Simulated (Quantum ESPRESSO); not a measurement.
**CdS (Greenockite): zone-centre phonons**

Aim: the zone-centre modes of CdS (Greenockite).

Method: DFT PBEsol, scalar-relativistic, plane waves, GBRV ultrasoft pseudopotentials, in Quantum ESPRESSO 7.5.

The database entry behind the starting cell differs from later determinations by our own check (about 0.35 % long), so it need not match the best structure at ambient conditions.

## 1. The starting structure

The structure is hexagonal, space group P6_3mc (No. 186). Conventional cell: a = 4.078 Å, b = 4.078 Å, c = 6.643 Å, α = 90.00°, β = 90.00°, γ = 120.00°. Cd has 4 S at 2.49 to 2.50 Å nearest. Nearest to S lie 4 Cd at 2.49 to 2.50 Å. Farther neighbours and most contacts between anions are not listed.

## 2. A first look

A cheap run with smearing and empty bands tells whether the crystal has a gap, which decides between fixed occupations and smearing later on.

File probe.in:

```
&control
   calculation = 'scf'
   prefix = 'x'
   outdir = './tmp'
   pseudo_dir = './pseudo'
   tprnfor = .true.
   tstress = .true.
   verbosity = 'high'
/
&system
   ibrav = 4
   celldm(1) = 7.70625645
   celldm(3) = 1.62905407
   nat = 4
   ntyp = 2
   ecutwfc = 40.0
   ecutrho = 240.0
   occupations = 'smearing'
   smearing = 'gaussian'
   degauss = 0.01
/
&electrons
   conv_thr = 1.0d-07
   mixing_beta = 0.7
   electron_maxstep = 100
/
ATOMIC_SPECIES
 Cd    112.4140  Cd.upf
 S      32.0600  S.upf
ATOMIC_POSITIONS crystal
 Cd     0.333333333   0.666666667  -0.000554569
 Cd     0.666666667   0.333333333   0.499445431
 S      0.333333333   0.666666667   0.375554569
 S      0.666666667   0.333333333   0.875554569
K_POINTS automatic
 6 6 4 0 0 0
```

The run is started by

```sh
OMP_NUM_THREADS=1 mpirun -n 4 pw.x -nk 4 -in probe.in > probe.out
```

Log:

```text
[banners, grids, parts of the stress and lines that vanish by symmetry left out]
Program PWSCF v.7.5
     bravais-lattice index     =            4
     lattice parameter (alat)  =       7.7063  a.u.
[...]
kinetic-energy cutoff     =      40.0000  Ry
     charge density cutoff     =     240.0000  Ry
     scf convergence threshold =      1.0E-07
[...]
Exchange-correlation= SLA  PW   PSX  PSC
                           (   1   4  10   8   0   0   0)
[...]
12 Sym. Ops. (no inversion) found ( 6 have fractional translation)
[...]
(     0          1          0      )
                  (     0          0          1      )
[...]
(  0.0000000  1.0000000  0.0000000 )
                  (  0.0000000  0.0000000  1.0000000 )
[...]
(     0         -1          0      )       (  0.0000000 )
[...]
(     0          0          1      )
[...]
( -0.8660254 -0.5000000  0.0000000 )
                  (  0.0000000  0.0000000  1.0000000 )
[...]
number of k points=    21  Gaussian smearing, width (Ry)=  0.0100
[...]
End of self-consistent calculation
[...]
the Fermi energy is     6.5791 ev
!    total energy              =    -277.17161176 Ry
[...]
convergence has been achieved in   9 iterations
[...]
atom    1 type  1   force =     0.00000000    0.00000000    0.00000056
     atom    2 type  1   force =     0.00000000    0.00000000    0.00000056
     atom    3 type  2   force =     0.00000000    0.00000000   -0.00000056
     atom    4 type  2   force =    -0.00000000   -0.00000000   -0.00000056
[...]
Total force =     0.000001     Total SCF correction =     0.000004
[...]
total   stress  (Ry/bohr**3)                   (kbar)     P=       23.00
[...]
XML data file, charge density, pseudopotentials, collected wavefunctions

   JOB DONE.
```

Elapsed: 8.3 s, on 4 MPI ranks of Arm Neoverse V2, shared host.

Numbers from this step:

| Property | Result |
| --- | --- |
| volume per atom | 23.92 Å³ |
| pressure | 2.300 GPa |
| gap on the k-mesh | 1.127 eV |

A gap of 1.1 eV opens on this mesh, so the crystal is taken as an insulator; the start stands at 2.3 GPa.

## 3. Relaxing the cell and atoms

The relaxation runs at a cutoff a fifth above that of the response, since stress converges more slowly with the basis than frequencies do. Forces and stress are brought to rest with tight thresholds.

File relax.in:

```
&control
   calculation = 'vc-relax'
   prefix = 'x'
   outdir = './tmp'
   pseudo_dir = './pseudo'
   tprnfor = .true.
   tstress = .true.
   forc_conv_thr = 2.0d-05
   etot_conv_thr = 1.0d-07
   nstep = 40
/
&system
   ibrav = 4
   celldm(1) = 7.70625645
   celldm(3) = 1.62905407
   nat = 4
   ntyp = 2
   ecutwfc = 48
   ecutrho = 288.0
   occupations = 'fixed'
   nbnd = 20
/
&electrons
   conv_thr = 1.0d-11
   mixing_beta = 0.7
   electron_maxstep = 100
/
&ions
/
&cell
   press_conv_thr = 0.2
/
ATOMIC_SPECIES
 Cd    112.4140  Cd.upf
 S      32.0600  S.upf
ATOMIC_POSITIONS crystal
 Cd     0.333333333   0.666666667  -0.000554569
 Cd     0.666666667   0.333333333   0.499445431
 S      0.333333333   0.666666667   0.375554569
 S      0.666666667   0.333333333   0.875554569
K_POINTS automatic
 6 6 4 0 0 0
```

The run is started by

```sh
OMP_NUM_THREADS=1 mpirun -n 4 pw.x -nk 4 -in relax.in > relax.out
```

Log:

```text
[banners, grids, parts of the stress and lines that vanish by symmetry left out]
[banner, memory and clock lines left out]
Program PWSCF v.7.5

[...]
kinetic-energy cutoff     =      48.0000  Ry
     charge density cutoff     =     288.0000  Ry
     scf convergence threshold =      1.0E-11
[...]
energy convergence thresh.=      1.0E-07
     force convergence thresh. =      2.0E-05
     press convergence thresh. =      2.0E-01
     Exchange-correlation= SLA  PW   PSX  PSC
                           (   1   4  10   8   0   0   0)
[...]
12 Sym. Ops. (no inversion) found ( 6 have fractional translation)
[...]
number of k points=    21
[...]
End of self-consistent calculation
[...]
highest occupied, lowest unoccupied level (ev):     6.0061    7.1329
!    total energy              =    -277.17257722 Ry
[...]
convergence has been achieved in  13 iterations
[...]
atom    1 type  1   force =     0.00000000    0.00000000   -0.00001242
     atom    2 type  1   force =     0.00000000    0.00000000   -0.00001242
     atom    3 type  2   force =     0.00000000    0.00000000    0.00001242
     atom    4 type  2   force =    -0.00000000    0.00000000    0.00001242
     Total force =     0.000025     Total SCF correction =     0.000000
[...]
total   stress  (Ry/bohr**3)                   (kbar)     P=       22.99
[...]
number of bfgs steps    =   0
[...]
CELL_PARAMETERS (alat=  7.70625645)
[...]
ATOMIC_POSITIONS (crystal)
Cd               0.3333333330        0.6666666670       -0.0005555585
Cd               0.6666666670        0.3333333330        0.4994444415
S                0.3333333330        0.6666666670        0.3755555585
S                0.6666666670        0.3333333330        0.8755555585
[...]
New effective cutoffs (rho, wfc):  285.61   47.63
[...]
End of self-consistent calculation
[...]
highest occupied, lowest unoccupied level (ev):     5.8492    6.9517
!    total energy              =    -277.17355742 Ry
[...]
convergence has been achieved in   7 iterations
[...]
atom    1 type  1   force =     0.00000000    0.00000000   -0.00007889
     atom    2 type  1   force =    -0.00000000    0.00000000   -0.00007889
     atom    3 type  2   force =    -0.00000000   -0.00000000    0.00007889
     atom    4 type  2   force =     0.00000000   -0.00000000    0.00007889
     Total force =     0.000158     Total SCF correction =     0.000001
[...]
total   stress  (Ry/bohr**3)                   (kbar)     P=       15.06
[...]
number of bfgs steps    =   1
[...]
CELL_PARAMETERS (alat=  7.70625645)
[...]
ATOMIC_POSITIONS (crystal)
[...]
New effective cutoffs (rho, wfc):  283.18   47.23
[...]
End of self-consistent calculation
[...]
highest occupied, lowest unoccupied level (ev):     5.6802    6.7560
!    total energy              =    -277.17418188 Ry
[...]
convergence has been achieved in   9 iterations
[...]
atom    1 type  1   force =     0.00000000    0.00000000   -0.00012652
     atom    2 type  1   force =    -0.00000000    0.00000000   -0.00012652
     atom    3 type  2   force =    -0.00000000    0.00000000    0.00012652
     atom    4 type  2   force =     0.00000000   -0.00000000    0.00012652
     Total force =     0.000253     Total SCF correction =     0.000000
[...]
number of bfgs steps    =   7
[...]
highest occupied, lowest unoccupied level (ev):     5.5299    6.5829
!    total energy              =    -277.17435694 Ry
[...]
convergence has been achieved in   6 iterations
[...]
Total force =     0.000065     Total SCF correction =     0.000001
[...]
total   stress  (Ry/bohr**3)                   (kbar)     P=       -0.10
[...]
number of bfgs steps    =   8
[...]
highest occupied, lowest unoccupied level (ev):     5.5302    6.5839
!    total energy              =    -277.17435717 Ry
[...]
convergence has been achieved in   7 iterations
[...]
Total force =     0.000003     Total SCF correction =     0.000001
[...]
total   stress  (Ry/bohr**3)                   (kbar)     P=       -0.07
[...]
number of bfgs steps    =   9
[...]
New effective cutoffs (rho, wfc):  281.20   46.94
[...]
highest occupied, lowest unoccupied level (ev):     5.5309    6.5854
!    total energy              =    -277.17435726 Ry
[...]
convergence has been achieved in   7 iterations
[...]
Total force =     0.000045     Total SCF correction =     0.000001
[...]
total   stress  (Ry/bohr**3)                   (kbar)     P=       -0.02
[...]
number of bfgs steps    =  10
[...]
small trust_radius: resetting bfgs history
[...]
CELL_PARAMETERS (alat=  7.70625645)
[...]
ATOMIC_POSITIONS (crystal)
[...]
New effective cutoffs (rho, wfc):  281.20   46.94
[...]
End of self-consistent calculation
[...]
highest occupied, lowest unoccupied level (ev):     5.5310    6.5855
!    total energy              =    -277.17435726 Ry
[...]
convergence has been achieved in   5 iterations
[...]
atom    1 type  1   force =    -0.00000000   -0.00000000    0.00001499
     atom    2 type  1   force =     0.00000000    0.00000000    0.00001499
     atom    3 type  2   force =     0.00000000    0.00000000   -0.00001499
     atom    4 type  2   force =     0.00000000    0.00000000   -0.00001499
     Total force =     0.000030     Total SCF correction =     0.000001
[...]
total   stress  (Ry/bohr**3)                   (kbar)     P=       -0.01
[...]
bfgs converged in  12 scf cycles and  11 bfgs steps
[...]
End of BFGS Geometry Optimization
     Final enthalpy           =    -277.1743572615 Ry
     File ./tmp/x.bfgs deleted, as requested
[...]
CELL_PARAMETERS (alat=  7.70625645)
[...]
ATOMIC_POSITIONS (crystal)
[...]
S                0.3333333330        0.6666666670        0.3757996081
S                0.6666666670        0.3333333330        0.8757996081
[...]
Final scf calculation at the relaxed structure.
[...]
kinetic-energy cutoff     =      48.0000  Ry
     charge density cutoff     =     288.0000  Ry
     scf convergence threshold =      1.0E-13
[...]
press convergence thresh. =      2.0E-01
     Exchange-correlation= SLA  PW   PSX  PSC
                           (   1   4  10   8   0   0   0)
[...]
12 Sym. Ops. (no inversion) found ( 6 have fractional translation)
[...]
number of k points=    21
[...]
End of self-consistent calculation
[...]
highest occupied, lowest unoccupied level (ev):     5.5311    6.5858
!    total energy              =    -277.17464336 Ry
[...]
convergence has been achieved in  15 iterations
[...]
atom    1 type  1   force =    -0.00000000   -0.00000000    0.00001125
     atom    2 type  1   force =    -0.00000000   -0.00000000    0.00001125
     atom    3 type  2   force =     0.00000000    0.00000000   -0.00001125
     atom    4 type  2   force =    -0.00000000    0.00000000   -0.00001125
     Total force =     0.000023     Total SCF correction =     0.000000
[...]
total   stress  (Ry/bohr**3)                   (kbar)     P=       -0.93
[...]
XML data file, charge density, pseudopotentials, collected wavefunctions
```

Wall time 2.5 min (4 MPI ranks); 10 min of CPU time.

Relaxation path:

```tsv
step	energy less that of the first step (eV)	largest force (eV/Å)	pressure (GPa)	volume (Å³)
1	0.0000	0.0003	2.30	95.68
2	-0.0133	0.0020	1.51	96.80
3	-0.0218	0.0033	0.69	98.05
4	-0.0242	0.0037	0.03	99.12
5	-0.0242	0.0034	0.00	99.16
6	-0.0242	0.0029	-0.01	99.17
7	-0.0242	0.0023	-0.01	99.18
8	-0.0242	0.0016	-0.01	99.18
9	-0.0242	0.0008	-0.01	99.18
10	-0.0242	0.0000	-0.01	99.17
11	-0.0242	0.0006	0.00	99.17
12	-0.0242	0.0004	0.00	99.16
13	-0.0281	0.0003	-0.09	99.16
```

```tsv
conventional cell, symmetrised	before	after	change
a (Å)	4.078	4.129	+1.3 %
b (Å)	4.078	4.129	+1.3 %
c (Å)	6.643	6.716	+1.1 %
volume (Å³/atom)	23.92	24.79	+3.6 %
```

Final coordinates:

```xyz
4
Lattice="4.1291 0.0000 0.0000 -2.0646 3.5759 0.0000 0.0000 0.0000 6.7160" Properties=species:S:1:pos:R:3 pbc="T T T"
Cd    0.0000    2.3839   -0.0054
Cd    2.0646    1.1920    3.3527
S     0.0000    2.3839    2.5239
S     2.0646    1.1920    5.8819
```

The last row of the table of steps is pw.x's closing run on a basis chosen anew for the final cell, so its energy can jump.

This step gave:

- volume per atom: 24.79 Å³
- pressure: -0.09233 GPa
- gap on the k-mesh: 1.055 eV

The volume changes by +3.6 % from the cell with which this run began.

## 4. Ground state

The response is built on this ground state, so it is converged far tighter than an energy would need. With a gap, occupations are fixed, which also allows the response to an electric field.

File scf.in:

```
&control
   calculation = 'scf'
   prefix = 'x'
   outdir = './tmp'
   pseudo_dir = './pseudo'
   tprnfor = .true.
   tstress = .true.
/
&system
   ibrav = 4
   celldm(1) = 7.80288979
   celldm(3) = 1.62651014
   nat = 4
   ntyp = 2
   ecutwfc = 40.0
   ecutrho = 240.0
   occupations = 'fixed'
   nbnd = 20
/
&electrons
   conv_thr = 1.0d-12
   mixing_beta = 0.7
   electron_maxstep = 100
/
ATOMIC_SPECIES
 Cd    112.4140  Cd.upf
 S      32.0600  S.upf
ATOMIC_POSITIONS crystal
 Cd     0.333333333   0.666666667  -0.000799608
 Cd     0.666666667   0.333333333   0.499200392
 S      0.333333333   0.666666667   0.375799608
 S      0.666666667   0.333333333   0.875799608
K_POINTS automatic
 6 6 4 0 0 0
```

The run is started by

```sh
OMP_NUM_THREADS=1 mpirun -n 4 pw.x -nk 4 -in scf.in > scf.out
```

Log:

```text
[banners, grids, parts of the stress and lines that vanish by symmetry left out]
[banner, memory and clock lines left out]
Program PWSCF v.7.5

[...]
kinetic-energy cutoff     =      40.0000  Ry
     charge density cutoff     =     240.0000  Ry
     scf convergence threshold =      1.0E-12
[...]
Exchange-correlation= SLA  PW   PSX  PSC
                           (   1   4  10   8   0   0   0)
[...]
12 Sym. Ops. (no inversion) found ( 6 have fractional translation)
[...]
number of k points=    21
[...]
End of self-consistent calculation
[...]
highest occupied, lowest unoccupied level (ev):     5.5311    6.5856
!    total energy              =    -277.17366853 Ry
[...]
convergence has been achieved in  14 iterations
[...]
atom    1 type  1   force =     0.00000000    0.00000000    0.00002578
     atom    2 type  1   force =    -0.00000000    0.00000000    0.00002578
     atom    3 type  2   force =     0.00000000    0.00000000   -0.00002578
     atom    4 type  2   force =    -0.00000000   -0.00000000   -0.00002578
     Total force =     0.000052     Total SCF correction =     0.000000
[...]
total   stress  (Ry/bohr**3)                   (kbar)     P=       -0.84
[...]
XML data file, charge density, pseudopotentials, collected wavefunctions
```

Elapsed: 13 s, on 4 MPI ranks; 53 s of CPU time.

This step gave:

```
pressure          : -0.084 GPa
gap on the k-mesh : 1.054 eV
```

(Continued in part 2 of 4.)

[Host names and launcher messages were left out of these logs when they were recorded.]

[Logs are printed without paths, hosts, clocks, repeated set-up lines and the standing remarks that a program may print on its own settings, such as how far it seeks lower states.]

[Hosts, paths, dates, database ids (printed as entryN), source tags and the programs' standing remarks are cut or masked in the printed files.]
